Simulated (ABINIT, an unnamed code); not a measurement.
# Do two plane-wave codes agree on CsCaH3 (Pm-3m)?, part 2 of 2

Wanted: a cross-check of GW on CsCaH3 (Pm-3m) between programs and kinds of potentials.

ABINIT 10.8.3.22 (patched build) and the unnamed code; LDA and many-body steps on it, plane waves. Known limits of the many-body steps: not at the basis limit; no spin-orbit coupling; coarse k mesh.

So far. Step 3 (Screening, 2×2×2 mesh, 76 bands, screening to 114.3 eV): Local fields lower ε∞ by 11 %. On a Γ-centred mesh this coarse the value itself is usually too large, while a short band sum pulls it down. Step 4 (ABINIT, norm-conserving, Godby-Needs plasmon pole): The gap on the mesh goes from 2.81 eV to 5.09 eV, a correction of +2.28 eV.

## 6. ABINIT, norm-conserving, contour deformation

This step: G0W0 on LDA, plane waves, norm-conserving pseudopotentials.

run.abi reads:

```
acell 3*1.0 Angstrom
rprim 
  4.621186000000 0.000000000000 0.000000000000
  0.000000000000 4.621186000000 0.000000000000
  0.000000000000 0.000000000000 4.621186000000
ntypat 3
znucl 55 20 1
natom 5
typat 1 2 3 3 3
xred 
  0.000000000000 0.000000000000 0.000000000000
  0.500000000000 0.500000000000 0.500000000000
  0.500000000000 0.000000000000 0.500000000000
  0.000000000000 0.500000000000 0.500000000000
  0.500000000000 0.500000000000 0.000000000000
pp_dirpath "pseudos"
pseudos "Cs.upf, Ca.upf, H.upf"
ecut 31
ngkpt 2 2 2
nshiftk 1
shiftk 0 0 0
kptopt 1
chksymbreak 0
istwfk *1
occopt 1
irdwfk 1
optdriver 4
nband 76
gwcalctyp 2
ecutsigx 31
symsigma 1
nkptgw 2
kptgw 
  0.5000000000 0.5000000000 0.0000000000
  0.0000000000 0.0000000000 0.0000000000
bdgw 
  10 14
  10 14
ecuteps 4.2
irdscr 1
indata_prefix "in"
outdata_prefix "out"
tmpdata_prefix "tmp"
```

Launch:

```sh
$ abinit run.abi > log
```

Numbers of over 12 decimals in the logs are rounded to 6 here.

The log of the run:

```text
.Version 10.8.3.22 of ABINIT. v10.8.2 released Aug 2026.

 Symmetries : space group Pm -3 m (#221); Bravais cP (primitive cubic)
[... echo of the input left out ...]
== DATASET  1 ==================================================================
-   mpi_nproc: 1, omp_nthreads: -1 (-1 if OMP is not activated)

--- !DatasetInfo
iteration_state: {dtset: 1, }
dimensions: {natom: 5, nkpt: 4, mband: 76, nsppol: 1, nspinor: 1, nspden: 1, mpw: 5520, }
cutoff_energies: {ecut:  31.0, pawecutdg:  -1.0, }
electrons: {nelect:   2.20000000E+01, charge:   0.00000000E+00, occopt:   1.00000000E+00, tsmear:   1.00000000E-02, }

 SIGMA: Calculation of the GW corrections

 Based on a program developped by R.W. Godby, V. Olevano, G. Onida, and L. Reining.
 Incorporated in ABINIT by V. Olevano, G.-M. Rignanese, and M. Torrent.
.Using double precision arithmetic ; gwpc =  8

[... cell and pseudopotentials left out ...]
--------------------------------------------------------------------------------

 ==== K-mesh for the wavefunctions ====
 Number of points in the irreducible wedge :     4
[... list of points left out ...]
 Together with 48 symmetry operations and time-reversal symmetry
 yields     8 points in the full Brillouin Zone.

 ==== Q-mesh for screening function ====
 Number of points in the irreducible wedge :     4
[... list of points left out ...]
 Together with 48 symmetry operations and time-reversal symmetry
 yields     8 points in the full Brillouin Zone.

 vcoul_init : cutoff-mode = AUXILIARY_FUNCTION
 q-points for optical limit:   1
     1)      0.000010    0.000020    0.000030
 setmesh: FFT mesh size selected  =    45x   45x   45
          total number of points  =        91125

 Number of electrons calculated from density =   22.0000; Expected =   22.0000
[...]
number of omega for Sigma on real axis              0
 max omega for Sigma on real axis  [eV]           0.00
 zcut for avoiding poles [eV]                     0.10

 EPSILON^-1 parameters (SCR file):
 dimension of the eps^-1 matrix on file            257
 dimension of the eps^-1 matrix used               257
 number of plane-waves for wavefunctions          5449
 number of bands                                    76
 number of q-points in IBZ                           4
 number of frequencies                              24
 number of real frequencies                         16
 number of imag frequencies                          8

 matrix elements of self-energy operator (all in [eV])

 Perturbative Calculation

--- !SelfEnergy_ee
iteration_state: {dtset: 1, }
kpoint     : [   0.500,    0.500,    0.000, ]
spin       : 1
KS_gap     :    2.810
QP_gap     :    4.943
Delta_QP_KS:    2.133
data: !SigmaeeData |
     Band     E0 <VxcDFT>   SigX SigC(E0)      Z dSigC/dE  Sig(E)    E-E0       E
       10   1.393 -10.765 -14.152   2.228   0.731  -0.367 -11.612  -0.847   0.546
       10   0.000   0.000   0.000   0.000   0.000   0.000   0.000   0.000   0.000
       11   1.393 -10.765 -14.152   2.228   0.731  -0.367 -11.612  -0.847   0.546
[...]
--- !SelfEnergy_ee
iteration_state: {dtset: 1, }
kpoint     : [   0.000,    0.000,    0.000, ]
spin       : 1
KS_gap     :    6.031
QP_gap     :    8.873
Delta_QP_KS:    2.841
data: !SigmaeeData |
     Band     E0 <VxcDFT>   SigX SigC(E0)      Z dSigC/dE  Sig(E)    E-E0       E
[...]
14   6.757 -12.781  -5.761  -4.024   0.734  -0.363 -10.582   2.199   8.956
       14   0.000   0.000   0.000  -0.014   0.000   0.000  -0.010  -0.010  -0.010

== END DATASET(S) ==============================================================
================================================================================

 -outvars: echo values of variables after computation  --------
           etotal      0.0000000000E+00
            nband          76
             nkpt           4
          spgroup         221
 [... the other variables as echoed above ...]

 Calculation completed.
```

Numbers from this step:

```yaml
g0w0_gap_on_the_points_computed: 4.943 eV
starting_gap_on_the_mesh: 2.810 eV
k_of_the_valence_top: 0.5, 0.5, 0
k_of_the_conduction_bottom: 0.5, 0.5, 0
z_at_the_valence_top: 0.731
z_at_the_conduction_bottom: 0.773
least_direct_g0w0_gap_on_the_computed_points: 4.943 eV
```

Against G0W0 in ABINIT (2×2×2 mesh, 76 bands, screening to 114.3 eV, Godby-Needs plasmon pole), the gap moves by −0.145 eV.

## 7. The unnamed code, norm-conserving, Godby-Needs plasmon pole

This step: unnamed code; G0W0 on LDA, plane waves, norm-conserving pseudopotentials.

Now the one-shot GW correction: screening in the RPA, then the self-energy of the levels asked for.

input.yaml reads:

```yaml
crystal:
  lattice:
    - [4.621186, 0.0, 0.0]
    - [0.0, 4.621186, 0.0]
    - [0.0, 0.0, 4.621186]
  atoms:
    - { symbol: Cs, position: [0.0, 0.0, 0.0] }
    - { symbol: Ca, position: [0.5, 0.5, 0.5] }
    - { symbol: H, position: [0.5, 0.0, 0.5] }
    - { symbol: H, position: [0.0, 0.5, 0.5] }
    - { symbol: H, position: [0.5, 0.5, 0.0] }
kpoints:
  mp_grid: { grid: [2, 2, 2] }
hamiltonian:
  xc: lda
  pseudopotentials: { kind: nc, accuracy: standard }
scf:
  occupations: { method: fixed }
gw:
  n_empty_bands: 65
  ecut_chi: 114.29
  qp_bands: [v2, c2]
  qp_kpoints: [[0.5, 0.5, 0.0], [0.0, 0.0, 0.0]]
  screening: { model: godby_needs }
  pair_densities: pseudo
  plasmon_pole_fit_frequency: 17.5323
basis:
  ecutwfc: 843.55
```

Launch:

```sh
$ dft run input.yaml --threads 1 --pin off --max-ram 1382MiB --backend cpu --events-out ev --progress --plain --runs-dir out
```

The log of the run:

```text
Warning: basis.ecutwfc = 843.55 eV is below the records' recommended 1006.821291 eV, and the density's cutoff is lower with it unless basis.ecutrho_ratio is high enough to keep the records' density cutoff: compare with a run at a higher cutoff
Engine: dft, aarch64-unknown-linux-gnu
Pseudopotentials: kind: nc
Pseudopotential: Cs, nc, valence charge 9, recommended cutoff 653.07327 eV (normal), Cs.nc.paw (PseudoDojo's, or run here from an input of PseudoDojo's; its table is named by hamiltonian.pseudopotentials.accuracy)
Pseudopotential: Ca, nc, valence charge 10, recommended cutoff 979.609905 eV (normal), Ca.nc.paw (PseudoDojo's, or run here from an input of PseudoDojo's; its table is named by hamiltonian.pseudopotentials.accuracy)
Pseudopotential: H, nc, valence charge 1, recommended cutoff 1006.821291 eV (normal), H.nc.paw (PseudoDojo's, or run here from an input of PseudoDojo's; its table is named by hamiltonian.pseudopotentials.accuracy)
Functional definition: SPW92
  exchange = slater_x
  correlation = pw_c
Crystal: 5 atoms, lattice volume = 98.687 Å³
Basis set: ecut = 843.55 eV, 5449 PW (Γ)
Bands: 16, of which v1, the nominal top of the filled ones, is band 11 counted from 1 (10 counted from 0)
Symmetry: 48 space group operations
Space group: Pm-3m (ITA 221), of the structure as read, at distance tolerance 4.6e-5 Å
k-points: 4 of 8
Non-local potential: Cs, projectors of the file, l = 0: 2, l = 1: 2, l = 2: 2, l = 3: 2
Non-local potential: Ca, projectors of the file, l = 0: 2, l = 1: 2, l = 2: 2
Non-local potential: H, projectors of the file, l = 0: 2, l = 1: 1
Initial density: superposition of atomic densities (chi_scale 0.1, normalization cell, long waves kept (reshape's long-wave potential 0.00 eV rms))
Initial wavefunctions: pseudopotential atomic-orbital guess
Functional: x = slater, c = lda
SCF iter   1: F=—  HF=-1740.120798 eV  |F-HF|=—  |Δ(HF+E_count)|=         —  Δρ=4.84e-2  dr2=2.83e0  ethr=3.10e-3  ⟨swp⟩=6.5  Hψ=369  notcnv=0  defer=7
preconditioner: auto → Resta (q_TF=auto, 2.124 Å⁻¹)  ε∞=3.1  [insulator: Δε(μ)=3.819 eV  Ē_g=8.883 eV  n_scr=18 (ndim 8)  ℏωp=12.9 eV  f_vac=0.000  ε∞_Penn≈3.1]
SCF iter   2: F=—  HF=-1739.279966 eV  |F-HF|=—  |Δ(HF+E_count)|=   8.41e-1  Δρ=1.97e-2  dr2=5.73e-1  ethr=3.10e-3  ⟨swp⟩=3.0  Hψ=132  notcnv=0  defer=8
SCF iter   3: F=—  HF=-1739.091420 eV  |F-HF|=—  |Δ(HF+E_count)|=   1.89e-1  Δρ=3.65e-3  dr2=9.79e-3  ethr=2.61e-3  ⟨swp⟩=2.2  Hψ=105  notcnv=0  defer=9
SCF iter   4: F=—  HF=-1739.093215 eV  |F-HF|=—  |Δ(HF+E_count)|=   1.80e-3  Δρ=7.24e-4  dr2=5.97e-4  ethr=4.45e-5  ⟨swp⟩=3.5  Hψ=109  notcnv=0  defer=9
SCF iter   5: F=—  HF=-1739.093054 eV  |F-HF|=—  |Δ(HF+E_count)|=   1.62e-4  Δρ=1.58e-4  dr2=2.56e-5  ethr=2.72e-6  ⟨swp⟩=3.5  Hψ=133  notcnv=0  defer=8
SCF iter   6: F=—  HF=-1739.093053 eV  |F-HF|=—  |Δ(HF+E_count)|=   1.15e-6  Δρ=2.67e-5  dr2=5.82e-7  ethr=1.17e-7  ⟨swp⟩=3.0  Hψ=109  notcnv=0  defer=8
SCF iter   7: F=-1739.093053 eV  HF=-1739.093053 eV  |F-HF|=8.63e-9  |Δ(HF+E_count)|=   1.41e-7  Δρ=4.46e-6  dr2=1.97e-8  ethr=4.55e-10  ⟨swp⟩=13.2  Hψ=413  notcnv=0
SCF 1 converged in 7 iterations: F = -1739.093053 eV  dr2 = 1.97e-8
NSCF: frozen V_eff on 4 k-points
G₀W₀ screening: q 1/4
[... further progress lines ...]
SCF converged after 7 iterations
Free energy (F): -1739.093053 eV
Harris-Foulkes:  -1739.093053 eV  (|F-HF|=8.63e-9)
Internal energy: -1739.093053 eV  (E = F + TS)
E sigma→0 (E₀):  -1739.093053 eV
Fermi energy:    2.849973 eV
--- Per-component energies (eV) ---
  E_band       = -221.841033
  E_kinetic    = 542.607714
  E_local      = -1293.799171  (includes V_loc(G=0)·N_el)
  E_nonlocal   = 171.263435
  E_hartree    = 354.350002
  E_xc         = -411.822213
  E_vxc        = -350.613617  (∫ρ·V_xc dr)
  E_ewald      = -1101.692819
  E_smearing   = -0.000000  (= −TS)
  E_closure    = -0.000000  (closes the sum)
  Σ components = -1739.093053   (vs F -1739.093053, Δ=0.00e0)
--- Band table (eV) ---
  k-point 0: bands = [... 7 lower, -4.0049, 0.0366, 2.1760, 2.1760, 8.1578, 8.1578, 8.1578, 9.1572, ... 1 higher]
  k-point 1: bands = [... 7 lower, -3.9704, 1.6088, 1.9629, 2.4481, 7.5524, 7.9313, 7.9313, 8.2340, ... 1 higher]
  k-point 2: bands = [... 7 lower, -3.9231, 1.3514, 2.8500, 2.8500, 5.6369, 7.0454, 7.0454, 7.8363, ... 1 higher]
  k-point 3: bands = [... 7 lower, -4.3052, 2.2455, 2.2455, 2.2455, 7.2652, 7.2652, 7.2652, 7.5851, ... 1 higher]
--- G₀W₀: ω_p = 17.5323 eV, 8 q-points, 65 empty bands' worth ---
  eigenvalues of the whole cell's RPA ε∞ on this k-mesh (on a slab, of 1 + 4πα/V) = 4.3763, 4.3763, 4.3763; static W/v taken at q = 0 is 0.228503
  GN-PPA: 98110/556529 pairs with Re ω̃² < 0 across q-mesh
  bands read: the sum over 76 bands ends inside a degenerate multiplet in 3 slots, whose members it reads at an even weight; the widest, k=0: bands 75 to 77 (counted from 1) at 2/3 each
    ik  band        ε_KS         Σx   Σc(E_QP)       V_xc       Z   E_QP_lin       E_QP  E_QP is
     0    10      2.1760   -13.9609     2.5701   -10.4901  0.7692     1.2672     1.2753  root
     0    11      2.1760   -13.9609     2.5701   -10.4901  0.7692     1.2672     1.2753  root
     0    12      8.1578    -5.7979    -4.8647   -12.8435  0.7917    10.3988    10.3387  root
     0    13      8.1578    -5.7979    -4.8647   -12.8435  0.7917    10.3988    10.3387  root
     2    10      2.8500   -14.5750     2.7193   -10.7556  0.7705     1.7384     1.7499  root
     2    11      2.8500   -14.5750     2.7193   -10.7556  0.7705     1.7384     1.7499  root
     2    12      5.6369    -3.9194    -3.7371    -8.8412  0.8113     6.8358     6.8217  root
     2    13      7.0454    -4.8029    -4.2559   -10.7233  0.8004     8.7364     8.7098  root
```

Wall time 7.6 s (1 thread); peak memory 0.3 GiB.

Numbers from this step:

```yaml
g0w0_gap_on_the_points_computed: 5.072 eV
starting_gap_on_the_mesh: 2.787 eV
z_at_the_valence_top: 0.7705
z_at_the_conduction_bottom: 0.8113
k_of_the_valence_top: 0, -0.5, -0.5
k_of_the_conduction_bottom: 0, -0.5, -0.5
gap_by_the_linearised_equation: 5.097 eV
```

Against G0W0 in ABINIT (2×2×2 mesh, 76 bands, screening to 114.3 eV, Godby-Needs plasmon pole), the gap moves by −0.016 eV.

## 8. The unnamed code, PAW, contour deformation

This step: G0W0 on LDA, plane waves, PAW.

input.yaml, the sections that differ from step 7:

```yaml
hamiltonian:
  xc: lda
gw:
  n_empty_bands: 65
  ecut_chi: 114.29
  qp_bands: [v2, c2]
  qp_kpoints: [[0.5, 0.5, 0.0], [0.0, 0.0, 0.0]]
  screening: { model: contour_deformation }
# crystal, kpoints, scf: as in step 7
# basis: removed
```

The log of the run:

```text
[...]
Crystal: 5 atoms, lattice volume = 98.687 Å³
Basis set: ecut = 420 eV, 1935 PW (Γ)
Bands: 16, of which v1, the nominal top of the filled ones, is band 11 counted from 1 (10 counted from 0)
Symmetry: 48 space group operations
[...]
k-points: 4 of 8
[...]
SCF iter   1: F=—  HF=-7326.443613 eV  |F-HF|=—  |Δ(HF+E_count)|=         —  Δρ=9.24e-3  dr2=7.54e-2  ethr=1.77e-3  ⟨swp⟩=4.8  Hψ=309  notcnv=0  defer=8
[...]
SCF iter   6: F=-7326.416542 eV  HF=-7326.416542 eV  |F-HF|=1.57e-9  |Δ(HF+E_count)|=   1.49e-7  Δρ=2.82e-6  dr2=9.21e-9  ethr=4.55e-10  ⟨swp⟩=8.2  Hψ=289  notcnv=0
SCF 1 converged in 6 iterations: F = -7326.416542 eV  dr2 = 9.21e-9
[...]
NSCF: frozen V_eff on 4 k-points
G₀W₀ screening: q 1/4
[... further progress lines ...]
SCF converged after 6 iterations
Free energy (F): -7326.416542 eV
[...]
Internal energy: -7326.416542 eV  (E = F + TS)
E sigma→0 (E₀):  -7326.416542 eV
Fermi energy:    2.802631 eV
[...]
--- Band table (eV) ---
  k-point 0: bands = [... 7 lower, -4.0475, -0.0122, 2.1285, 2.1285, 8.1122, 8.1122, 8.1122, 9.1066, ... 1 higher]
  k-point 1: bands = [... 7 lower, -4.0130, 1.5622, 1.9145, 2.4005, 7.5010, 7.8866, 7.8866, 8.1828, ... 1 higher]
  k-point 2: bands = [... 7 lower, -3.9656, 1.3031, 2.8026, 2.8026, 5.5892, 6.9980, 6.9980, 7.7892, ... 1 higher]
  k-point 3: bands = [... 7 lower, -4.3485, 2.1970, 2.1970, 2.1970, 7.2214, 7.2214, 7.2214, 7.5349, ... 1 higher]
--- G₀W₀: contour deformation, 6 samples at zero and on the imaginary axis and 1 off it, 8 q-points, 65 empty bands' worth ---
[...]
`?` marks the rows in doubt; gw_qp.tsv's column doubts and the gw_qp event give each row's grounds
[...]
0    10      2.1285   -14.0551     2.6310   -10.6303  0.7351     1.3167     1.3346  root
     0    11      2.1285   -14.0551     2.6310   -10.6303  0.7351     1.3167     1.3346  root
     0    12      8.1122    -6.4393    -5.2839   -13.8200  0.7434    10.4343    10.2089  root ?
     0    13      8.1122    -6.4393    -5.2839   -13.8200  0.7434    10.4343    10.2089  root ?
     2    10      2.8026   -15.1802     2.7826   -11.4318  0.7424     1.8108     1.8367  root
     2    11      2.8026   -15.1802     2.7826   -11.4318  0.7424     1.8108     1.8367  root
     2    12      5.5892    -4.5203    -3.8235    -9.5916  0.7847     6.8808     6.8370  root
     2    13      6.9980    -5.3145    -4.4469   -11.4552  0.7680     8.7972     8.6918  root ?
```

The job ended after 4.1 s (1 thread; peak memory 0.3 GiB).

This step gave:

| Property | Result |
| --- | --- |
| G0W0 gap on the points computed | 5.000 eV |
| starting gap on the mesh | 2.787 eV |
| Z at the valence top | 0.7424 |
| Z at the conduction bottom | 0.7847 |
| k of the valence top | 0, -0.5, -0.5 |
| k of the conduction bottom | 0, -0.5, -0.5 |
| gap by the linearised equation | 5.070 eV |

Against G0W0 in ABINIT (2×2×2 mesh, 76 bands, screening to 114.3 eV, contour deformation), the gap moves by +0.057 eV.

## 9. The unnamed code, norm-conserving, contour deformation

This step: G0W0 on LDA, plane waves, norm-conserving pseudopotentials.

Edit input.yaml of step 8 so:

```diff
@@ -15,2 +15,3 @@
   xc: lda
+  pseudopotentials: { kind: nc, accuracy: standard }
 scf:
@@ -23 +24,4 @@
   screening: { model: contour_deformation }
+  pair_densities: pseudo
+basis:
+  ecutwfc: 843.55
```

The log of the run:

```text
[...]
Crystal: 5 atoms, lattice volume = 98.687 Å³
Basis set: ecut = 843.55 eV, 5449 PW (Γ)
Bands: 16, of which v1, the nominal top of the filled ones, is band 11 counted from 1 (10 counted from 0)
Symmetry: 48 space group operations
[...]
k-points: 4 of 8
[...]
0    13      8.1578    -5.7979    -5.0990   -12.8435  0.7435    10.2829    10.1043  root ?
     2    10      2.8500   -14.5750     2.7875   -10.7556  0.7422     1.7879     1.8180  root
     2    11      2.8500   -14.5750     2.7875   -10.7556  0.7422     1.7879     1.8180  root
     2    12      5.6369    -3.9194    -3.7800    -8.8412  0.7846     6.8142     6.7788  root
     2    13      7.0454    -4.8029    -4.3537   -10.7233  0.7678     8.6977     8.6120  root
[key lines of the parts left out:]
SCF converged after 7 iterations
Free energy (F): -1739.093053 eV
Fermi energy:    2.849973 eV
```

Elapsed: 7.3 s, on 1 thread; peak memory 0.3 GiB.

This step gave:

```
G0W0 gap on the points computed : 4.961 eV
starting gap on the mesh        : 2.787 eV
k of the valence top            : 0, -0.5, -0.5
k of the conduction bottom      : 0, -0.5, -0.5
gap by the linearised equation  : 5.026 eV
```

Against G0W0 in ABINIT (2×2×2 mesh, 76 bands, screening to 114.3 eV, contour deformation), the gap moves by +0.018 eV.

## 10. The runs together

Times are wall times on the hardware named with each run, good to a factor of about two.

```tsv
run	mesh	bands	screening cutoff (eV)	DFT gap (eV)	gap on the mesh (eV)	direct (eV)	ε∞ used	time
ABINIT, norm-conserving, Godby-Needs plasmon pole	2×2×2	76	114.3	2.810	5.088	5.088	4.33	-
ABINIT, norm-conserving, contour deformation	2×2×2	76	114.3	2.810	4.943	4.943	4.35	-
unnamed code, norm-conserving, Godby-Needs plasmon pole	2×2×2	76	114.29	2.787	5.072	-	4.38	7.6 s
unnamed code, PAW, contour deformation	2×2×2	76	114.29	2.787	5.000	-	4.38	4.1 s
unnamed code, norm-conserving, contour deformation	2×2×2	76	114.29	2.787	4.961	-	4.38	7.3 s
```

## 11. Summary of results

| Quantity | Value |
| --- | --- |
| ABINIT, norm-conserving, Godby-Needs plasmon pole | 5.088 eV |
| ABINIT, norm-conserving, contour deformation | 4.943 eV |
| unnamed code, norm-conserving, Godby-Needs plasmon pole | 5.072 eV |
| unnamed code, PAW, contour deformation | 5.000 eV |
| unnamed code, norm-conserving, contour deformation | 4.961 eV |
| known limits | not at the basis limit; no spin-orbit coupling; coarse k mesh |

unnamed code, norm-conserving, Godby-Needs plasmon pole lies −0.016 eV from ABINIT, norm-conserving, Godby-Needs plasmon pole; the starts differ by −0.023 eV and the shifts by +0.007 eV. The unnamed code solves the quasiparticle equation for its root while ABINIT linearises it; linearised, the unnamed code gives 5.097 eV, +0.009 eV from ABINIT. The unnamed code, PAW, contour deformation lies +0.057 eV from ABINIT, norm-conserving, contour deformation; the starts differ by −0.023 eV and the shifts by +0.081 eV. The unnamed code solves the quasiparticle equation for its root while ABINIT linearises it; linearised, the unnamed code gives 5.070 eV, +0.127 eV from ABINIT. The unnamed code, norm-conserving, contour deformation lies +0.018 eV from ABINIT, norm-conserving, contour deformation; the starts differ by −0.023 eV and the shifts by +0.041 eV. The unnamed code solves the quasiparticle equation for its root while ABINIT linearises it; linearised, the unnamed code gives 5.026 eV, +0.083 eV from ABINIT. Rows with PAW differ in potentials and in the treatment of core-valence exchange; only pairs with norm-conserving files and the same frequency model test the programs themselves. The unnamed code builds its density on the GW mesh itself and its time holds the whole chain; ABINIT read a density from a denser mesh. Bands and cutoff are finite, so the gap is not at the basis limit. The miss can reach some tenths of an eV and take either sign; the mesh is an error of its own. In the G0W0 runs levels were corrected at 2 k points alone, so a gap called «on the mesh» is the least over those, and an edge elsewhere would be missed. The 2×2×2 mesh is coarse for this cell (its supercell is 9 Å along the shortest edge). The RPA ε∞ on it, from the LDA start, is 4.38; such meshes misread the long-range screening, most where the gap is narrow. This is the ideal cubic cell; many perovskites, halides above all, are cubic only on average, and local tilts or off-centring can widen the gap. The many-body steps are scalar-relativistic: spin-orbit coupling is not in them.

[Paths, hosts, dates, memory and timing lines, banners, echoed tables and standing remarks are left out of the program output.]

[Logs are printed without paths, hosts, clocks, repeated set-up lines and the standing remarks that a program may print on its own settings, such as how far it seeks lower states.]

[Runs of the session that timed out or met a known fault of the program may be left out.]

[Hosts, paths, dates, database ids (printed as entryN), source tags and the programs' standing remarks are cut or masked in the printed files.]

[G0W0 gaps are taken among the corrected bands and points alone; a level outside them can change the order at an edge.]

[Where the unnamed code stands beside ABINIT at settings called matched, ABINIT's density can come from a denser mesh and the files from another edition; pairs whose starting gaps differed by over 0.03 eV were left out, so agreement reads better than it is.]
